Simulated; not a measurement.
Entries from a set of simulations; values are calculated unless marked as measured.

```xyz
8
Lattice="2.982 0.000 0.000 -1.491 2.583 0.000 0.000 0.000 12.217" Properties=species:S:1:pos:R:3 pbc="T T T" subject="Cr2GeC: which magnetic order is lowest" method="LDA; plane-wave spin-polarised DFT, collinear, default PAW files, self-consistent single point (and 1 further level or step)" program="unnamed code" settings_of_one_run="cutoff 420 eV, 18×18×4 k-mesh, Fermi-Dirac occupations, smearing width 0.15 eV, search for lower states off, start orbitals atoms, PAW set soft 2" cost="2 runs, 3.6 min in all on 4 threads of Arm Neoverse N1, shared host (the runs of this entry)" notes="The program’s warnings: seeded moment not kept. Functional: LDA. The cell is a computed entry of a database, at its computed volume; whether it is the phase that this substance takes at low temperature was not checked, so the results belong to this structure alone. The program’s own search for lower states was off in the run that this rests on." lowest_state_found="non-magnetic" starts_that_kept_a_moment="0 of 2"
Cr    1.491    0.861    7.193
Cr    0.000    1.722    5.024
Cr    0.000    1.722    1.085
Cr    1.491    0.861   11.133
Ge    1.491    0.861    3.054
Ge    0.000    1.722    9.163
C     0.000    0.000    6.109
C     0.000    0.000    0.000
```

[Logs and program files are shortened in this print: banners, set-up blocks, solver, clock and traceback lines can be left out without a mark of their own.]

[Logs are printed without paths, hosts, clocks, repeated set-up lines and the standing remarks that a program may print on its own settings, such as how far it seeks lower states.]

[Hosts, paths, dates, database ids (printed as entryN), source tags and the programs' standing remarks are cut or masked in the printed files.]

[Where a cell is said to come from a database of computed structures, the database is the Materials Project.]
